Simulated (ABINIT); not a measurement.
A series of runs on WSe2 (P6_3/mmc).

The database entry behind the starting cell differs from later determinations by our own check (a about 0.2 % long), so it need not match the best structure at ambient conditions.

```xyz
6
Lattice="3.2900 0.0000 0.0000 -1.6450 2.8492 0.0000 0.0000 0.0000 12.9700" Properties=species:S:1:pos:R:3 pbc="T T T"
W     0.0000    1.8995    3.2425
W     1.6450    0.9497    9.7275
Se    0.0000    1.8995    8.0544
Se    1.6450    0.9497    1.5694
Se    0.0000    1.8995   11.4006
Se    1.6450    0.9497    4.9156
```

The cell and positions come from the Crystallography Open Database and are kept as given unless a step says otherwise. Spin-orbit coupling is left out unless a run names it.

Binding of the lowest exciton below the direct gap on several meshes. The term is the screened Coulomb energy of one cell of the mesh. Program: ABINIT 10.8.3.

```tsv
run	mesh cell's Coulomb term (eV)	binding (eV)
12×12×4	0.05291	0.052
6×6×2	0.1058	0.097
3×3×1	0.2116	0.209
```

Q: Fit the values against the mesh cell's Coulomb term by a straight line and predict the withheld run, 9×9×2 (mesh cell's Coulomb term = 0.08075). How good is the prediction?

Least squares: the means are x = 0.1235 and y = 0.119 eV; Σ(x − x̄)(y − ȳ) = 0.01304 and Σ(x − x̄)² = 0.01306, so the slope is 0.9983.

binding: -0.004 +0.9983 x eV, with an r.m.s. residual of 0.004 eV. It predicts 0.076 eV; the run gave 0.080 eV, a miss of +0.004 eV, 3 % of the range of the series. The prediction is good.

The binding follows the mesh's own term while the mesh is too coarse to resolve the exciton, and levels off only beyond that, so no converged binding can be read from this line.

Limits: not at the basis limit; no spin-orbit coupling; coarse k mesh.

Measured cost of this study's runs, whether or not they are used above (ABINIT, PBE, WSe2, 6 atoms, cutoff 58 Ha), on shared hosts:

| run | k-mesh | bands | empty bands | screening cutoff | hardware | wall time |
| --- | --- | --- | --- | --- | --- | --- |
| SCF | 6×6×2 | – | – | – | 4 MPI ranks of Arm Neoverse V1 | 5.2 min |
| states at fixed density | 3×3×1 | 226 | – | – | 3 MPI ranks of Arm Neoverse V1 | 4.1 min |
| BSE | 3×3×1 | 64 | 2 | 3 Ha | 4 MPI ranks of Arm Neoverse V1 | 8.1 s |
| states at fixed density | 6×6×2 | 76 | – | – | 4 MPI ranks of Arm Neoverse V1 | 3.1 min |
| BSE | 6×6×2 | 64 | 2 | 3 Ha | 4 MPI ranks of Arm Neoverse V1 | 24 s |
| states at fixed density | 9×9×2 | 76 | – | – | 4 MPI ranks of Arm Neoverse V1 | 4.6 min |
| BSE | 9×9×2 | 64 | 2 | 3 Ha | 4 MPI ranks of Arm Neoverse V1 | 54 s |
| states at fixed density | 12×12×4 | 76 | – | – | 4 MPI ranks of Arm Neoverse V1 | 11 min |
| BSE | 12×12×4 | 64 | 2 | 3 Ha | 4 MPI ranks of Arm Neoverse V1 | 6.6 min |

Each time is that of one step. Some steps read the files of earlier runs, which need not all be listed here.

[Paths, hosts, dates, memory and timing lines, banners, echoed tables and standing remarks are left out of the program output.]

[Logs are printed without paths, hosts, clocks, repeated set-up lines and the standing remarks that a program may print on its own settings, such as how far it seeks lower states.]

[Runs of the session that timed out or met a known fault of the program may be left out.]

[Hosts, paths, dates, database ids (printed as entryN), source tags and the programs' standing remarks are cut or masked in the printed files.]

[G0W0 gaps are taken among the corrected bands and points alone; a level outside them can change the order at an edge.]

[Where the unnamed code stands beside ABINIT at settings called matched, ABINIT's density can come from a denser mesh and the files from another edition; pairs whose starting gaps differed by over 0.03 eV were left out, so agreement reads better than it is.]
